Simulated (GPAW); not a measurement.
# S K-edge XANES of NbPS (Immm)

What does one-electron theory with a core hole give for the S K edge of NbPS (Immm)?

Calculated with GPAW 26.7.0; X-ray absorption from dipole matrix elements to empty bands, plane-wave PAW LDA.

### 1. The starting structure

It takes space group Immm (No. 71, orthorhombic). The conventional cell has a = 3.438 Å, b = 4.725 Å, c = 11.880 Å, α = 90.00°, β = 90.00°, γ = 90.00°. Nb has 4 P at 2.58 Å and 4 S at 2.59 to 2.61 Å nearest. Nearest to S lie 4 Nb at 2.59 to 2.61 Å. P has 2 P at 2.22 to 2.50 Å and 4 Nb at 2.58 Å nearest. Farther neighbours and most contacts between anions are not listed.

### 2. Ground state of the crystal

The ground state comes first: it tells whether the system has a gap, which decides how the excited electron is treated.

Input file scf.py:

```python
import numpy as np
from ase import Atoms
from ase.parallel import parprint, paropen
from gpaw import GPAW, PW, FermiDirac, Mixer, MixerDif, setup_paths
from gpaw.test import gen
setup_paths.insert(0, '.')
gen('S', name='nch1s', xcname='LDA', corehole=(1, 0, 0), write_xml=True)
from gpaw.mpi import world
world.barrier()

atoms = Atoms('Nb2S2P2',
    cell=[[-1.719, 2.3625, 5.94],
     [1.719, -2.3625, 5.94],
     [1.719, 2.3625, -5.94]],
    scaled_positions=[[0.6232, 0.1232, 0.5],
     [0.3768, 0.8768, 0.5],
     [0.212, 0.212, 0],
     [0.788, 0.788, 0],
     [0.765, 0.5, 0.265],
     [0.235, 0.5, 0.735]],
    pbc=True)
atoms.calc = calc = GPAW(legacy_gpaw=True, mode=PW(430, force_complex_dtype=True), xc='LDA', setups={2: 'nch1s'},
    kpts={'size': (9, 9, 9), 'gamma': True}, occupations=FermiDirac(0.05),
    charge=0, mixer=Mixer(0.1, 5, 50), maxiter=150,
    convergence={'density': 0.0001, 'eigenstates': 1e-6}, txt='scf.txt')
energy = atoms.get_potential_energy() + calc.get_reference_energy()
ef = calc.get_fermi_level()
out = dict(energy=energy, fermi=ef, forces=atoms.get_forces().tolist())
parprint(f'all-electron energy {energy:.4f} eV, Fermi level {ef:.4f} eV')
ev = np.array([[calc.get_eigenvalues(k, s) for k in range(len(calc.get_ibz_k_points()))] for s in range(calc.get_number_of_spins())])
out['homo'], out['lumo'], out['counts'] = ev[ev < ef].max(), ev[ev > ef].min(), sorted(set((ev < ef).sum((0, 2)).tolist()))
out['filled'] = (ev[:, 0] < ef).sum(1).tolist()
import json
with paropen('out.json', 'w') as f:
    json.dump(out, f)
```

On the command line:

```bash
$ OMP_NUM_THREADS=1 mpirun -n 4 gpaw python scf.py
```

Numbers of over 12 decimals in the logs are rounded to 6 here.

Log:

```text
Input parameters:
  convergence: {density: 0.0001,
                eigenstates: 1e-06}
  kpts: {gamma: True,
         size: (9, 9, 9)}
  maxiter: 150
  mixer: {backend: pulay,
          beta: 0.1,
          method: separate,
          nmaxold: 5,
          weight: 50}
  mode: {ecut: 430.0,
         force_complex_dtype: True,
         name: pw}
  occupations: {fixmagmom: False,
                name: fermi-dirac,
                width: 0.05}
  setups: {2: nch1s}

Initialize ...

[... PAW data sets ...]

Reference energy: -247785.439619  # eV

Spin-paired calculation

[... convergence settings ...]
Symmetries present (total): 4
  [... symmetry matrices ...]

729 k-points: 9 x 9 x 9 Monkhorst-Pack grid
125 k-points in the irreducible part of the Brillouin zone
       k-points in crystal coordinates                weights
   0:     0.00000000    0.00000000    0.00000000          1/729
   1:     0.11111111   -0.11111111   -0.11111111          2/729
   2:     0.11111111   -0.11111111    0.00000000          4/729
   3:     0.11111111   -0.11111111    0.11111111          2/729
   4:     0.11111111    0.00000000   -0.11111111          4/729
   5:     0.11111111    0.00000000    0.00000000          4/729
   6:     0.11111111    0.11111111   -0.11111111          2/729
   7:     0.22222222   -0.22222222   -0.22222222          2/729
   8:     0.22222222   -0.22222222   -0.11111111          4/729
   9:     0.22222222   -0.22222222    0.00000000          4/729
          ...
 124:     0.44444444    0.44444444    0.44444444          8/729

Wave functions: Plane wave expansion
  Cutoff energy: 430.000 eV
  Number of coefficients (min, max): 1923, 1967
  Pulay-stress correction: 0.000000 eV/Ang^3 (de/decut=0.000000)
  Using FFTW library
  Wavefunction extrapolation:
    Improved wavefunction reuse through dual PAW basis

Occupation numbers: Fermi-Dirac:
  width: 0.0500  # eV

Eigensolver
   Davidson(niter=2)

Densities:
  Coarse grid: 32*32*32 grid
  Fine grid: 64*64*64 grid
  Total Charge: 0.000000

Density mixing:
  Method: separate
  Backend: pulay
  Linear mixing parameter: 0.1
  old densities: 5
  Width of damping distribution: 1.1
  Damping of long wavelength oscillations: 50

[... Hamiltonian set-up ...]
Number of atoms: 6
Number of atomic orbitals: 42
Number of bands in calculation: 33
Number of valence electrons: 48
Bands to converge: occupied

... initialized

Initializing position-dependent things.

Density initialized from atomic densities
Creating initial wave functions:
  33 bands from LCAO basis set

       S

        P

           Nb

       S Nb

            P

Atomic positions and initial magnetic moments

Positions:
   0 Nb     0.000000    2.362500    1.463616    ( 0.0000,  0.0000,  0.0000)
   1 Nb     1.719000    0.000000    4.476384    ( 0.0000,  0.0000,  0.0000)
   2 S     -0.000000   -0.000000    2.518560    ( 0.0000,  0.0000,  0.0000)
   3 S      0.000000    0.000000    9.361440    ( 0.0000,  0.0000,  0.0000)
   4 P     -0.000000    1.252125    5.940000    ( 0.0000,  0.0000,  0.0000)
   5 P      1.719000    1.110375   -0.000000    ( 0.0000,  0.0000,  0.0000)

Unit cell:
           periodic     x           y           z      points  spacing
  1. axis:    yes   -1.719000    2.362500    5.940000    32     0.1372
  2. axis:    yes    1.719000   -2.362500    5.940000    32     0.1032
  3. axis:    yes    1.719000    2.362500   -5.940000    32     0.0869

  Lengths:   6.619665   6.619665   6.619665
  Angles:  149.897754 138.181212  52.382353

Effective grid spacing dv^(1/3) = 0.1433

iter:   1   -53.117271
iter:   2   -51.509863   -1.03  -1.04
iter:   3   -50.252771   -0.93  -1.14
iter:   4   -50.283453   -2.24  -1.33
iter:   5   -50.094140   -1.39  -1.40
iter:   6   -50.069365   -2.45  -1.91
iter:   7   -50.040217   -2.50  -2.10
iter:   8   -50.041043   -3.49  -2.45
iter:   9   -50.038060c  -3.59  -2.64
iter:  10   -50.038175c  -4.28  -3.02
iter:  11   -50.037885c  -5.25  -3.07
iter:  12   -50.037796c  -5.08  -3.30
iter:  13   -50.037810c  -6.20c -3.50
iter:  14   -50.037792c  -6.47c -3.53
iter:  15   -50.037791c  -6.85c -3.65
iter:  16   -50.037785c  -7.07c -3.83
iter:  17   -50.037784c  -7.16c -4.00c

Converged after 17 iterations.

Dipole moment: (-0.000000, 0.000000, -0.000000) |e|*Ang

Energy contributions relative to reference atoms: (reference = -247785.439619)

Kinetic:        +19.166972
Potential:      -27.262161
External:        +0.000000
XC:             -41.732233
Entropy (-ST):   -0.027081
Local:           -0.196820
SIC:             +0.000000
--------------------------
Free energy:    -50.051324
Extrapolated:   -50.037784

Showing only first 2 kpts
 Kpt  Band  Eigenvalues  Occupancy
  0    22      8.95455    2.00000
  0    23      9.89045    1.99824
  0    24     10.29238    0.53745
  0    25     10.40288    0.07750

  1    22      7.93805    2.00000
  1    23      9.36400    2.00000
  1    24     10.57574    0.00254
  1    25     11.46214    0.00000

Fermi level: 10.24232

No gap
No difference between direct/indirect transitions

Forces in eV/Ang:
  0 Nb    0.00000    0.00000    0.17704
  1 Nb    0.00000    0.00000   -0.17704
  2 S     0.00000    0.00000    0.16324
  3 S     0.00000    0.00000   -0.16324
  4 P     0.00000   -0.39900   -0.00000
  5 P     0.00000    0.39900   -0.00000
Scalar-relativistic atomic LDA calculation for S (Sulfur, Z=16)
Core hole in 1s state (1s occupation: 2.0)
450 radial gridpoints.
|------------------------------------------------|
|------------------------------------------------|
[... the atom generator's iteration count ...]

Energy contributions:
-------------------------
Kinetic:     +398.923399
XC:           -24.210329
Potential:   -772.509196
-------------------------
Total:       -397.796126

state      eigenvalue         ekin         rmax
-----------------------------------------------
1s^2.0 :   -88.078630   121.519046        0.063
2s^2.0 :    -7.745453    18.438857        0.389
2p^6.0 :    -5.751715    17.606302        0.325
3s^2.0 :    -0.634959     2.788351        1.406
3p^4.0 :    -0.261139     1.948270        1.598
-----------------------------------------------
(units: Bohr and Hartree)

Generating PAW setup
Kinetic energy of the core from tauc = 386.637961197899
Cutoffs:
rc(s)=1.840
rc(p)=1.850
rc(d)=1.700
rc(vbar)=1.720
rc(comp)=1.430
rc(nct)=1.850

Kinetic energy of the core states: 385.553617
Charge: 0.0
Core electrons: 10.0
Valence electrons: 6.0
Pseudo-core charge: 0.059824
Shape function alpha=4.890
Pseudo-electron charge 6.430847
state    eigenvalue         norm
--------------------------------
3s(2) :    -0.634959     1.191395
*s    :     0.365041
3p(4) :    -0.261139     0.997058
*p    :     0.738861
*d    :     0.000000
--------------------------------

Diagonalizing with gridspacing h=0.050

state   all-electron     PAW
-------------------------------
3s:      -0.634959    -0.635587
3p:      -0.261139    -0.261554
*d:                    0.043150
*f:                    0.074695
-------------------------------
all-electron energy -247835.4774 eV, Fermi level 10.2423 eV
```

Elapsed: 50 s, on 4 MPI ranks of AMD EPYC 9R14 (Zen 4), shared host; peak memory 0.28 GiB.

The mesh shows no gap, so the system is treated as a metal and the core electron is put at the Fermi level (neutral cell).

### 3. Reference energy of the supercell

The photon energy needs a difference of total energies, so the cell and mesh of the coming hole run are first run without a hole.

scf.py: that of step 2 with these lines changed.

```diff
@@ -10,15 +10,21 @@
 
-atoms = Atoms('Nb2S2P2',
-    cell=[[-1.719, 2.3625, 5.94],
-     [1.719, -2.3625, 5.94],
-     [1.719, 2.3625, -5.94]],
-    scaled_positions=[[0.6232, 0.1232, 0.5],
-     [0.3768, 0.8768, 0.5],
-     [0.212, 0.212, 0],
-     [0.788, 0.788, 0],
-     [0.765, 0.5, 0.265],
-     [0.235, 0.5, 0.735]],
+atoms = Atoms('Nb4S4P4',
+    cell=[[3.438, -4.725, 0],
+     [3.438, 4.725, 0],
+     [-1.719, 2.3625, 5.94]],
+    scaled_positions=[[0.8732, 0.25, 0.2464],
+     [0.3732, 0.75, 0.2464],
+     [0.6268, 0.25, 0.7536],
+     [0.1268, 0.75, 0.7536],
+     [0.212, 0, 0.424],
+     [0.712, 0.5, 0.424],
+     [0.788, 0, 0.576],
+     [0.288, 0.5, 0.576],
+     [0.3675, 0.1325, 0],
+     [0.8675, 0.6325, 0],
+     [0.1325, 0.3675, 0],
+     [0.6325, 0.8675, 0]],
     pbc=True)
-atoms.calc = calc = GPAW(legacy_gpaw=True, mode=PW(430, force_complex_dtype=True), xc='LDA', setups={2: 'nch1s'},
-    kpts={'size': (9, 9, 9), 'gamma': True}, occupations=FermiDirac(0.05),
+atoms.calc = calc = GPAW(legacy_gpaw=True, mode=PW(430, force_complex_dtype=True), xc='LDA', setups={4: 'nch1s'},
+    kpts={'size': (3, 3, 3), 'gamma': True}, occupations=FermiDirac(0.1),
     charge=0, mixer=Mixer(0.1, 5, 50), maxiter=150,
```

Log:

```text
Input parameters:
  convergence: {density: 0.0001,
                eigenstates: 1e-06}
  kpts: {gamma: True,
         size: (3, 3, 3)}
  maxiter: 150
  mixer: {backend: pulay,
          beta: 0.1,
          method: separate,
          nmaxold: 5,
          weight: 50}
  mode: {ecut: 430.0,
         force_complex_dtype: True,
         name: pw}
  occupations: {fixmagmom: False,
                name: fermi-dirac,
[...]
<dir> UserWarning: Initial realspace grid (28,28,32) inconsistent with symmetries.
  warnings.warn(
<dir> UserWarning: Using symmetrized grid: (32,28,32).

  warnings.warn('Using symmetrized grid: ({},{},{}).\n'.format(*N_c))
<dir> UserWarning: Initial realspace grid (28,28,32) inconsistent with symmetries.
  warnings.warn(
<dir> UserWarning: Using symmetrized grid: (32,28,32).

  warnings.warn('Using symmetrized grid: ({},{},{}).\n'.format(*N_c))
all-electron energy -495670.9443 eV, Fermi level 10.2194 eV
[key lines of the parts left out:]
Converged after 16 iterations.
Dipole moment: (-0.000000, 0.000000, -0.000000) |e|*Ang
Free energy:   -100.169657
Fermi level: 10.21938
```

Wall time 16 s (4 MPI ranks); peak memory 0.23 GiB.

Reference energy: -495670.944 eV with the cores included.

(Continued in part 2 of 3.)

[Banner, clock and machine lines of the logs are left out without a mark of their own.]

[Logs are printed without paths, hosts, clocks, repeated set-up lines and the standing remarks that a program may print on its own settings, such as how far it seeks lower states.]

[Hosts, paths, dates, database ids (printed as entryN), source tags and the programs' standing remarks are cut or masked in the printed files.]

[Lists of maxima count a maximum above −3 eV only where it reaches 4 % of the highest in the window and stands out from its surroundings by 2 % of it (1.5 % where it reaches 55 %); shoulders and weaker maxima are passed over, and of the rest the first, up to two pre-edge ones and the few strongest are named.]
